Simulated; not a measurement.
## Charge state −1 of V_Sr in SrO (Fm-3m)

How does the lattice of SrO (Fm-3m) respond to V_Sr at charge −1, and which states lie at the filling edge? The model is a cell of 64 host atoms with 1 Sr taken out.

Calculated with an electronic-structure code; plane-wave PAW DFT, r2SCAN; relaxation and single points of a defect supercell at fixed charge in a uniform background.

### 1. The starting structure

The cell holds 63 atoms: 31 Sr and 32 O. Cell: a = 10.321 Å, b = 10.321 Å, c = 10.321 Å, α = 90.0°, β = 90.0°, γ = 90.0°. It derives from SrO (space group Fm-3m). Nearest the centre at fractional (0.250, 0.500, 0.500): O16 at 2.58 Å, O30 at 2.58 Å, O31 at 2.58 Å, O23 at 2.58 Å, O28 at 2.58 Å, O60 at 2.58 Å, Sr10 at 3.65 Å, Sr4 at 3.65 Å. The cell carries charge −1.

As a file:

```xyz
63
Lattice="10.3205 0.0000 0.0000 0.0000 10.3205 0.0000 0.0000 0.0000 10.3205" Properties=species:S:1:pos:R:3 pbc="T T T"
Sr    0.0000    0.0000    2.5801
Sr    0.0000    2.5801    0.0000
Sr    2.5801    0.0000    0.0000
Sr    2.5801    2.5801    2.5801
O     0.0000    0.0000    0.0000
O     0.0000    2.5801    2.5801
O     2.5801    0.0000    2.5801
O     2.5801    2.5801    0.0000
Sr    0.0000    0.0000    7.7404
Sr    0.0000    2.5801    5.1603
Sr    2.5801    0.0000    5.1603
Sr    2.5801    2.5801    7.7404
O     0.0000    0.0000    5.1603
O     0.0000    2.5801    7.7404
O     2.5801    0.0000    7.7404
O     2.5801    2.5801    5.1603
Sr    0.0000    5.1603    2.5801
Sr    0.0000    7.7404    0.0000
Sr    2.5801    5.1603    0.0000
Sr    2.5801    7.7404    2.5801
O     0.0000    5.1603    0.0000
O     0.0000    7.7404    2.5801
O     2.5801    5.1603    2.5801
O     2.5801    7.7404    0.0000
Sr    0.0000    5.1603    7.7404
Sr    0.0000    7.7404    5.1603
Sr    2.5801    7.7404    7.7404
O     0.0000    5.1603    5.1603
O     0.0000    7.7404    7.7404
O     2.5801    5.1603    7.7404
O     2.5801    7.7404    5.1603
Sr    5.1603    0.0000    2.5801
Sr    5.1603    2.5801    0.0000
Sr    7.7404    0.0000    0.0000
Sr    7.7404    2.5801    2.5801
O     5.1603    0.0000    0.0000
O     5.1603    2.5801    2.5801
O     7.7404    0.0000    2.5801
O     7.7404    2.5801    0.0000
Sr    5.1603    0.0000    7.7404
Sr    5.1603    2.5801    5.1603
Sr    7.7404    0.0000    5.1603
Sr    7.7404    2.5801    7.7404
O     5.1603    0.0000    5.1603
O     5.1603    2.5801    7.7404
O     7.7404    0.0000    7.7404
O     7.7404    2.5801    5.1603
Sr    5.1603    5.1603    2.5801
Sr    5.1603    7.7404    0.0000
Sr    7.7404    5.1603    0.0000
Sr    7.7404    7.7404    2.5801
O     5.1603    5.1603    0.0000
O     5.1603    7.7404    2.5801
O     7.7404    5.1603    2.5801
O     7.7404    7.7404    0.0000
Sr    5.1603    5.1603    7.7404
Sr    5.1603    7.7404    5.1603
Sr    7.7404    5.1603    5.1603
Sr    7.7404    7.7404    7.7404
O     5.1603    5.1603    5.1603
O     5.1603    7.7404    7.7404
O     7.7404    5.1603    7.7404
O     7.7404    7.7404    5.1603
```

The host's dielectric constants go in as inputs: 3.86 for the electrons alone, 21.43 with the ions, computed on the host (DFPT, PBEsol, on the r2SCAN cell), and a cell off the functional's own equilibrium shifts the ionic part.

The cell's shortest repeat is 10.3 Å.

The run is spin-polarised, with the moment locked to 1 μB.

### 2. Relaxation, r2SCAN

Each atom starts 0.05 Å or so off its site in a random direction: a symmetric start keeps its symmetry, and would miss off-centre moves and Jahn–Teller distortions. Forces are taken at one point at (¼, ¼, ¼). The cell holds 1 electron more than the neutral one, with a uniform background that keeps it neutral on the whole. The electron count is odd, so at least one spin is unpaired; this run locks the moment at 1 μB.

Contents of qm1_M1.relax/input.yaml:

```yaml
crystal:
  lattice:
    - [5.16027195, 0.0, 0.0]
    - [0.0, 5.16027195, 0.0]
    - [0.0, 0.0, 5.16027195]
  atoms:
    - { symbol: Sr, position: [0.0, 0.0, 0.5] }
    - { symbol: Sr, position: [0.0, 0.5, 0.0] }
    - { symbol: Sr, position: [0.5, 0.0, 0.0] }
    - { symbol: Sr, position: [0.5, 0.5, 0.5] }
    - { symbol: O, position: [0.0, 0.0, 0.0] }
    - { symbol: O, position: [0.0, 0.5, 0.5] }
    - { symbol: O, position: [0.5, 0.0, 0.5] }
    - { symbol: O, position: [0.5, 0.5, 0.0] }
  supercell: [2, 2, 2]
  defects: [{ vacancy: 26 }]
total_charge: -1
basis:
  ecutwfc: 500
  xc_grid: 2
hamiltonian:
  xc: r2scan
  pseudopotentials: { kind: paw, paw: { folder: soft_1 } }
kpoints:
  mp_grid: { grid: [1, 1, 1], shift: [0.25, 0.25, 0.25] }
magnetization:
  spin_polarized: true
  initial_magnetization: 1
  spin_locking: { lock_magnetization: hard }
scf:
  occupations: { method: fixed }
  max_iter: 100
output:
  forces: true
  charged_corrections: { epsilon: 3.86, static_epsilon: 21.43 }
relax:
  f_tol: 0.02
  max_steps: 80
  random_displacement: { amplitude: 0.05, seed: 6027 }
checkpoint:
  write: "../qm1_M1.relax.run"
  compress: false
  write_wavefunctions: true
  write_every: 100000
```

The run is started by

```console
> dft run input.yaml --threads 4 --pin off --max-ram 15073MiB --backend cpu --events-out ev --progress --plain --runs-dir out
```

Numbers of over 12 decimals in the logs are rounded to 6 here.

Log:

```text
[... repeated set-up lines and file paths are left out, and long positions are rounded to six places ...]
Warning: This run holds its total moment fixed (magnetization.spin_locking.lock_magnetization: hard) and mixes its density by anderson or broyden (scf.mixing.algorithm, typed or taken by auto). [...]
Engine: dft, aarch64-unknown-linux-gnu
Pseudopotentials: kind: paw
Pseudopotential: Sr, paw, valence charge 10, recommended cutoff 500 eV (meta_gga), soft_1/Sr.paw
Pseudopotential: O, paw, valence charge 6, recommended cutoff 500 eV (meta_gga), soft_1/O.paw
Functional definition: r2SCAN
  parameter k0 = 0.174
  parameter k1 = 0.065
  parameter a1 = 4.9479
  exchange = r2scan_x(k0 = k0, k1 = k1, a1 = a1)
  correlation = r2scan_c
Crystal: 63 atoms, lattice volume = 1099.279 Å³
Basis set: ecut = 500 eV, 28017 PW (Γ), exchange–correlation on 160×160×160 points (8 copies of the dense FFT grid, shifted against one another)
Bands: 315, of which v1, the nominal top of the filled ones, is band 252 counted from 1 (251 counted from 0)
Symmetry: 1 space group operations
k-points: 1
Non-local potential: Sr, projectors of the file, l = 0: 3, l = 1: 2, l = 2: 2
Non-local potential: O, projectors of the file, l = 0: 2, l = 1: 2, l = 2: 1
PAW form: soft (Blöchl's): semilocal exchange-correlation on the pseudo side does not see the compensation charge
PAW frozen core: Sr, regenerated for the run's functional (the file was generated under x = pbe(κ = 0.804, μ = 0.219515), c = pbe(β = 0.066725))
PAW frozen core: O, regenerated for the run's functional (the file was generated under x = pbe(κ = 0.804, μ = 0.219515), c = pbe(β = 0.066725))
PAW one-centre angular grid: Sr, 302 points (default); XC on 160 Gauss nodes
PAW one-centre angular grid: O, 302 points (default); XC on 160 Gauss nodes
Initial density: superposition of atomic densities (chi_scale 0.1, normalization cell, long waves kept (reshape's long-wave potential 0.30 eV rms))
Starting moments: Σ|m| = 1 μB on 63 of 63 sites
Initial wavefunctions: pseudopotential atomic-orbital guess
Functional: x = r2scan, c = r2scan; τ floored in thin density (d = 2e-4 eV/Å³)
SCF iter   1: F=—  HF=-128496.942126 eV  |F-HF|=—  |Δ(HF+E_count)|=         —  Δρ=4.13e-2 (↑3.86e-2 ↓4.13e-2)  dr2=6.03e1  dr2_τ=6.04e-1  dr2_m=2.07e-1  M=1.000 μB ∫|m|=1.109 μB  β_m=1.20  ethr=3.10e-3  ⟨swp⟩=7.0  Hψ=2263  notcnv=0  defer=114
preconditioner: auto → Resta (q_TF=auto, 2.395 Å⁻¹)  ε∞=3.3  [insulator: Δε(μ)=0.040 eV  Ē_g=15.647 eV  n_scr=250 (ndim 8)  ℏωp=23.5 eV  f_vac=0.002  ε∞_Penn≈3.3]
spin=Collinear: Resta preconditioning applied to the charge; magnetization (m = ρ↑ − ρ↓) channel mixes plain (no charge-response kernel on spin).
SCF iter   2: F=—  HF=-128492.052582 eV  |F-HF|=—  |Δ(HF+E_count)|=    4.89e0  Δρ=1.93e-2 (↑1.56e-2 ↓1.93e-2)  dr2=1.34e1  dr2_τ=2.87e-1  dr2_m=3.73e-1  M=1.000 μB ∫|m|=1.238 μB  β_m=1.20  ethr=3.10e-3  ⟨swp⟩=3.5  Hψ=1218  notcnv=0  defer=120  κ⁻¹=1.0e0(r=1)
SCF iter   3: F=—  HF=-128492.346882 eV  |F-HF|=—  |Δ(HF+E_count)|=   2.94e-1  Δρ=1.22e-2 (↑1.09e-2 ↓1.22e-2)  dr2=6.63e0  dr2_τ=6.52e-2  dr2_m=1.24e-1  M=1.000 μB ∫|m|=1.218 μB  β_m=1.20  ethr=2.66e-3  ⟨swp⟩=2.0  Hψ=669  notcnv=0  defer=120  κ⁻¹=1.2e-1(r=2)
SCF iter   4: F=—  HF=-128493.480175 eV  |F-HF|=—  |Δ(HF+E_count)|=    1.13e0  Δρ=1.40e-2 (↑7.48e-3 ↓1.40e-2)  dr2=4.98e0  dr2_τ=6.96e-2  dr2_m=3.90e-1  M=1.000 μB ∫|m|=1.346 μB  β_m=1.20  ethr=1.32e-3  ⟨swp⟩=2.5  Hψ=796  notcnv=0  defer=122  κ⁻¹=9.6e-2(r=3)
SCF iter   5: F=—  HF=-128493.691372 eV  |F-HF|=—  |Δ(HF+E_count)|=   2.11e-1  Δρ=8.92e-3 (↑6.12e-3 ↓8.92e-3)  dr2=3.01e0  dr2_τ=2.34e-2  dr2_m=8.13e-2  M=1.000 μB ∫|m|=1.285 μB  β_m=1.20  ethr=9.90e-4  ⟨swp⟩=2.0  Hψ=799  notcnv=0  defer=120  κ⁻¹=7.7e-3(r=4)
SCF iter   6: F=—  HF=-128494.227286 eV  |F-HF|=—  |Δ(HF+E_count)|=   5.36e-1  Δρ=1.60e-2 (↑3.15e-3 ↓1.60e-2)  dr2=3.93e0  dr2_τ=7.95e-2  dr2_m=6.33e-1  M=1.000 μB ∫|m|=1.383 μB  β_m=1.20  ethr=5.99e-4  ⟨swp⟩=3.0  Hψ=1003  notcnv=0  defer=122  κ⁻¹=1.9e-3(r=5)
SCF iter   7: F=—  HF=-128494.066837 eV  |F-HF|=—  |Δ(HF+E_count)|=   1.60e-1  Δρ=7.38e-3 (↑1.60e-3 ↓7.38e-3)  dr2=9.48e-1  dr2_τ=1.38e-2  dr2_m=1.29e-1  M=1.000 μB ∫|m|=1.297 μB  β_m=1.20  ethr=5.99e-4  ⟨swp⟩=2.0  Hψ=909  notcnv=0  defer=123  κ⁻¹=1.4e-3(r=6)
SCF iter   8: F=—  HF=-128494.081535 eV  |F-HF|=—  |Δ(HF+E_count)|=   1.47e-2  Δρ=7.43e-3 (↑1.32e-3 ↓7.43e-3)  dr2=8.92e-1  dr2_τ=1.47e-2  dr2_m=1.39e-1  M=1.000 μB ∫|m|=1.278 μB  β_m=1.20  ethr=1.88e-4  ⟨swp⟩=2.0  Hψ=691  notcnv=0  defer=123  κ⁻¹=1.0e-3(r=7)
SCF iter   9: F=—  HF=-128494.095304 eV  |F-HF|=—  |Δ(HF+E_count)|=   1.38e-2  Δρ=6.72e-3 (↑9.17e-4 ↓6.72e-3)  dr2=7.59e-1  dr2_τ=1.18e-2  dr2_m=1.11e-1  M=1.000 μB ∫|m|=1.280 μB  β_m=1.20  ethr=1.77e-4  ⟨swp⟩=2.0  Hψ=525  notcnv=0  defer=122  κ⁻¹=5.4e-4(r=8)
SCF iter  10: F=—  HF=-128494.081537 eV  |F-HF|=—  |Δ(HF+E_count)|=   1.38e-2  Δρ=6.14e-3 (↑5.71e-4 ↓6.14e-3)  dr2=6.30e-1  dr2_τ=9.34e-3  dr2_m=9.46e-2  M=1.000 μB ∫|m|=1.259 μB  β_m=1.20  ethr=1.51e-4  ⟨swp⟩=1.5  Hψ=516  notcnv=0  defer=122  κ⁻¹=2.7e-4(r=8)
SCF iter  11: F=—  HF=-128494.104674 eV  |F-HF|=—  |Δ(HF+E_count)|=   2.31e-2  Δρ=7.18e-3 (↑3.45e-4 ↓7.18e-3)  dr2=8.27e-1  dr2_τ=1.26e-2  dr2_m=1.30e-1  M=1.000 μB ∫|m|=1.285 μB  β_m=1.20  ethr=1.25e-4  ⟨swp⟩=1.5  Hψ=528  notcnv=0  defer=121  κ⁻¹=2.5e-4(r=8)
SCF iter  12: F=—  HF=-128494.089323 eV  |F-HF|=—  |Δ(HF+E_count)|=   1.54e-2  Δρ=5.76e-3 (↑1.83e-4 ↓5.76e-3)  dr2=5.55e-1  dr2_τ=8.07e-3  dr2_m=8.25e-2  M=1.000 μB ∫|m|=1.275 μB  β_m=1.20  ethr=1.25e-4  ⟨swp⟩=1.0  Hψ=514  notcnv=0  defer=121  κ⁻¹=6.1e-5(r=8)
SCF iter  13: F=—  HF=-128494.081453 eV  |F-HF|=—  |Δ(HF+E_count)|=   7.87e-3  Δρ=4.80e-3 (↑1.36e-4 ↓4.80e-3)  dr2=3.83e-1  dr2_τ=5.64e-3  dr2_m=5.77e-2  M=1.000 μB ∫|m|=1.253 μB  β_m=1.20  ethr=1.10e-4  ⟨swp⟩=1.0  Hψ=591  notcnv=0  defer=116  κ⁻¹=6.3e-5(r=8)
SCF iter  14: F=—  HF=-128494.084364 eV  |F-HF|=—  |Δ(HF+E_count)|=   2.91e-3  Δρ=5.29e-3 (↑1.34e-4 ↓5.29e-3)  dr2=4.70e-1  dr2_τ=6.94e-3  dr2_m=7.05e-2  M=1.000 μB ∫|m|=1.264 μB  β_m=1.20  ethr=7.62e-5  ⟨swp⟩=1.0  Hψ=514  notcnv=0  defer=116  κ⁻¹=6.7e-5(r=8)
SCF iter  15: F=—  HF=-128494.084978 eV  |F-HF|=—  |Δ(HF+E_count)|=   6.14e-4  Δρ=6.13e-3 (↑1.14e-4 ↓6.13e-3)  dr2=6.28e-1  dr2_τ=9.20e-3  dr2_m=9.48e-2  M=1.000 μB ∫|m|=1.269 μB  β_m=1.20  ethr=7.62e-5  ⟨swp⟩=1.0  Hψ=514  notcnv=0  defer=116  κ⁻¹=1.6e-5(r=8)
[...]
SCF iter  12: F=—  HF=-128495.684500 eV  |F-HF|=—  |Δ(HF+E_count)|=  6.98e-10  Δρ=2.56e-6 (↑2.24e-7 ↓2.56e-6)  dr2=1.17e-7  dr2_τ=1.61e-9  dr2_m=1.56e-8  M=1.000 μB ∫|m|=1.219 μB  β_m=1.20  ethr=1.99e-11  ⟨swp⟩=3.5  Hψ=1490  notcnv=0  κ⁻¹=5.4e-8(r=8)
SCF iter  13: F=—  HF=-128495.684500 eV  |F-HF|=—  |Δ(HF+E_count)|=  2.62e-10  Δρ=2.49e-6 (↑1.49e-7 ↓2.49e-6)  dr2=1.10e-7  dr2_τ=1.61e-9  dr2_m=1.53e-8  M=1.000 μB ∫|m|=1.219 μB  β_m=1.20  ethr=1.99e-11  ⟨swp⟩=2.5  Hψ=1133  notcnv=0  κ⁻¹=2.1e-7(r=8)
SCF iter  14: F=—  HF=-128495.684500 eV  |F-HF|=—  |Δ(HF+E_count)|=  2.62e-10  Δρ=1.22e-6 (↑8.13e-8 ↓1.22e-6)  dr2=2.58e-8  dr2_τ=3.79e-10  dr2_m=3.69e-9  M=1.000 μB ∫|m|=1.219 μB  β_m=1.20  ethr=1.99e-11  ⟨swp⟩=1.0  Hψ=1152  notcnv=0  κ⁻¹=7.7e-8(r=8)
SCF iter  15: F=-128495.684500 eV  HF=-128495.684500 eV  |F-HF|=9.60e-10  |Δ(HF+E_count)|=  5.82e-11  Δρ=2.74e-7 (↑4.35e-8 ↓2.74e-7)  dr2=1.25e-9  dr2_τ=1.97e-11  dr2_m=2.03e-10  M=1.000 μB ∫|m|=1.219 μB  ethr=5.14e-12  ⟨swp⟩=2.0  Hψ=656  notcnv=0
SCF 7 converged in 15 iterations: F = -128495.684500 eV  dr2 = 1.25e-9
relax step   7: F+E_penalty+E_count = -128495.68449953 eV  Δ(F+E_penalty+E_count) = -2.571e-5 eV  max|allowed force component| = 1.710e-3 eV/Å  Δτ_max = 0.0010 Å  (15 SCF iters, accepted)
NSCF: frozen V_eff on 1 k-points
the search or the solves at the SCF's close may have found levels that the self-consistency loop had missed (the run counts none). By its estimate they hold under 1e-12 electrons; where the run keeps them, the occupations were computed again with them
the band table was solved once a step of the walk had ended and its energy, with any forces and stress, was formed, with the checks that follow a solve (3236 applications of the Hamiltonian). They found nothing against the state; [...]
iter 1 solved again at ethr=1.00e-12 eV; its pass at ethr=3.10e-3 eV (dr2=2.67e-9 eV) is discarded
SCF iter   1: F=—  HF=-128495.684500 eV  |F-HF|=—  |Δ(HF+E_count)|=         —  Δρ=2.80e-7 (↑3.83e-8 ↓2.80e-7)  dr2=1.40e-9  dr2_τ=2.10e-11  dr2_m=1.92e-10  M=1.000 μB ∫|m|=1.219 μB  β_m=1.20  ethr=1.00e-12  ⟨swp⟩=2.0  Hψ=2252  notcnv=0
SCF iter   2: F=—  HF=-128495.684500 eV  |F-HF|=—  |Δ(HF+E_count)|=  1.02e-10  Δρ=1.50e-6 (↑7.67e-8 ↓1.50e-6)  dr2=3.47e-8  dr2_τ=6.32e-10  dr2_m=6.03e-9  M=1.000 μB ∫|m|=1.219 μB  β_m=1.20  ethr=1.00e-12  ⟨swp⟩=2.0  Hψ=1073  notcnv=0  κ⁻¹=1.0e0(r=1)
SCF iter   3: F=-128495.684500 eV  HF=-128495.684500 eV  |F-HF|=2.71e-9  |Δ(HF+E_count)|=  4.37e-11  Δρ=4.44e-7 (↑3.42e-8 ↓4.44e-7)  dr2=3.45e-9  dr2_τ=5.15e-11  dr2_m=4.80e-10  M=1.000 μB ∫|m|=1.219 μB  ethr=1.00e-12  ⟨swp⟩=2.0  Hψ=940  notcnv=0
SCF 8 converged in 3 iterations: F = -128495.684500 eV  dr2 = 3.45e-9
NSCF: frozen V_eff on 1 k-points
the band table was solved once a step of the walk had ended and its energy, with any forces and stress, was formed, with the checks that follow a solve (2056 applications of the Hamiltonian). They found nothing against the state; [...]
SCF converged after 3 iterations
Stability not checked: this state was not tested for a lower state beside it, because the mixer in use, unlike msr1, does not test its closes by its own steps (another_mixer; see scf.mixing.algorithm and scf.lower_state_search)
Magnetization: 1.0000 μB (252.0000 up, 251.0000 down)
Absolute magnetization: 1.2168 μB (∫|ρ↑−ρ↓|, with the PAW one-centre terms)
Spin contamination: 0.0064 ħ² per cell (⟨S²⟩ above its minimum at these occupations)
Per-site moments (μB) at R_I (Å): [(-5.817598732366421e-5, 1.059415), (-5.82984714211476e-5, 1.059214), (-0.000120116, 1.057215), [... 60 left out ...]
Free energy (F): -128495.684500 eV
Harris-Foulkes:  -128495.684500 eV  (|F-HF|=2.71e-9)
Internal energy: -128495.684500 eV  (E = F + TS)
E sigma→0 (E₀):  -128495.684500 eV
Fermi energy:    7.383530 (↑ 6.984549, ↓ 7.383530) eV
--- Per-component energies (eV) ---
  E_band       = -2379.284819
  E_kinetic    = 12750.653316
  E_local      = -28898.838798  (includes V_loc(G=0)·N_el)
  E_nonlocal   = 8867.865287
  E_hartree    = 7919.396996
  E_xc         = -7457.675157
  E_vxc        = -8662.512858  (∫ρ·V_xc dr)
  E_paw        = -89329.516050  (= ΣΔE_a)
  E_vpaw       = -2773.660875  (= ΣTr[D̂ρ^β])
  E_aug_tail   = 0.008701  (compensation charges beyond the density's cutoff)
  E_vtau       = 498.406410  (kinetic-family band-sum trace: ∫τ·v_τ [+ j·A + Jᵃ·Aᵃ] dr)
  E_ewald      = -32342.029557
  E_core_change = -5.549238  (= ΣΔE_core)
  E_smearing   = -0.000000  (= −TS)
  E_closure    = -0.000000  (closes the sum)
  E_deformation_potential = -18.090653  (in the stress; not in F)
  Σ components = -128495.684500   (vs F -128495.684500, Δ=0.00e0)
--- Forces (eV/Å), atoms counted from 1 ---
  atom   1  Sr    -0.00000454    -0.00030496     0.00007786
  atom   2  Sr     0.00010622     0.00067372    -0.00085915
  [... 1 atom left out ...]
  atom   4  Sr     0.00040846    -0.00074698    -0.00234305
  [... 5 atoms left out ...]
  atom  10  Sr     0.00069281     0.00034395    -0.00065726
  [... 5 atoms left out ...]
  atom  16  O      0.00099209    -0.00133474    -0.00108877
  [... 3 atoms left out ...]
  atom  20  Sr    -0.00010766     0.00098517    -0.00244439
  [... 2 atoms left out ...]
  atom  23  O      0.00130278    -0.00007305    -0.00149805
  [... 3 atoms left out ...]
  atom  27  Sr     0.00056687     0.00095260     0.00054715
  atom  28  O      0.00112795     0.00098188    -0.00018399
  [... 1 atom left out ...]
  atom  30  O      0.00092324     0.00013466     0.00033755
  atom  31  O     -0.00049836     0.00098999    -0.00046704
  [... 28 atoms left out ...]
  atom  60  O     -0.00059184    -0.00055217    -0.00062837
  [... 3 atoms left out ...]
  max |Σ_I F_I| component: 4.78e-2 eV/Å
--- Charged-cell corrections in eV (Makov–Payne, q = -1.000 e, ε = 21.430) ---
  F (periodic)     = -128495.684500  (uncorrected; the corrections below are reported, never added to it)
  E_corr1          = +0.092364  (monopole, q²α_M/2εL)
  F Makov-Payne    = -128495.592136  (F + E_corr1; no measured alignment; for a localised charge, not one spread in a band: unchecked)
  no potential alignment in this run, which stands beside a crystal: run the host's input off dft write-host-input, and read the two finished runs by dft place-levels (neither reads a slab, a wire or a sheet, whose cell leaves a vacuum)
--- Band table (eV) ---
  k-point 0 ↑: bands = ["-26.2508", "-26.2219", "-26.2148", "-26.2136", [... 307 left out ...] "15.1913", "15.1991", "15.2901", "15.2914"]
  k-point 0 ↓: bands = ["-26.2516", "-26.2227", "-26.2157", "-26.2147", [... 307 left out ...] "15.1982", "15.2059", "15.2911", "15.2948"]
--- Relaxed structure (7 steps of the walk, 6 accepted, 0 SCFs on fresh bases) ---
  F+E_penalty+E_count = -128495.68449953 eV   max|allowed force component| = 1.710e-3 eV/Å
  atoms:
    - { symbol: Sr, position: [0.001267, -0.000102, 0.250583] }
    - { symbol: Sr, position: [0.001296, 0.251031, -0.000567] }
    [... 1 atom left out ...]
    - { symbol: Sr, position: [0.250017, 0.254083, 0.253995] }
    [... 5 atoms left out ...]
    - { symbol: Sr, position: [0.004211, 0.254349, 0.499367] }
    [... 5 atoms left out ...]
    - { symbol: O, position: [0.248697, 0.231654, 0.500330] }
    [... 3 atoms left out ...]
    - { symbol: Sr, position: [0.250195, 0.745108, 0.254476] }
    [... 2 atoms left out ...]
    - { symbol: O, position: [0.250896, 0.498556, 0.231224] }
    [... 3 atoms left out ...]
    - { symbol: Sr, position: [0.250359, 0.745574, 0.745453] }
    - { symbol: O, position: [-0.018251, 0.500716, 0.498095] }
    [... 1 atom left out ...]
    - { symbol: O, position: [0.251621, 0.499242, 0.767946] }
    - { symbol: O, position: [0.249450, 0.768359, 0.501006] }
    [... 28 atoms left out ...]
    - { symbol: O, position: [0.518576, 0.501475, 0.498823] }
    [... 3 atoms left out ...]
```

Elapsed: 11 min, on 4 threads of Arm Neoverse V2, shared host; peak memory 4.9 GiB.

Relaxation path:

```
step  energy less that of the first step (eV)  largest force component (eV/Å)
   1                                   0.0000                          1.5580
   2                                  -1.3161                          0.5006
   3                                  -1.6023                          0.0483
   4                                  -1.5768                          0.2659
   5                                  -1.6052                          0.0227
   6                                  -1.6057                          0.0052
   7                                  -1.6057                          0.0017
```

Relaxation step 4 was tried and not accepted.

The atoms that moved most (Å, from the sites as typed, ahead of the random displacement, the mean shift of all atoms taken out):

```
atom      dx      dy      dz  length
 O28  -0.190   0.007  -0.015   0.191
 O30   0.015  -0.008   0.190   0.191
 O60   0.190   0.015  -0.007   0.191
 O31  -0.008   0.189   0.015   0.190
 O16  -0.015  -0.189   0.008   0.190
 O23   0.007  -0.015  -0.189   0.190
Sr20   0.000  -0.050   0.051   0.072
Sr41  -0.050   0.050   0.000   0.071
```

The largest force component ends at 0.0017 eV/Å, within the tolerance of 0.02 eV/Å. The energy fell by 1.61 eV, counted from the randomly displaced start.

The atoms nearest to the centre after the run:

```
atom  distance (Å)
 O30         2.765
 O28         2.769
 O16         2.770
 O31         2.770
 O60         2.772
 O23         2.774
Sr25         3.574
Sr41         3.579
Sr20         3.581
Sr27         3.583
Sr56         3.586
Sr10         3.586
Sr12         3.587
Sr57         3.589
Sr17         3.590
Sr26         3.590
```

[end of part 1 of 2]

[Logs are printed without paths, hosts, clocks, repeated set-up lines and the standing remarks that a program may print on its own settings, such as how far it seeks lower states.]

[Hosts, paths, dates, database ids (printed as entryN), source tags and the programs' standing remarks are cut or masked in the printed files.]

[A defect's name tells the site on which it was built; relaxed atoms can leave that site.]

[For some hosts the program warned that the k-mesh of the response run may be too coarse for force constants and the static dielectric constant; such warnings are not shown here.]
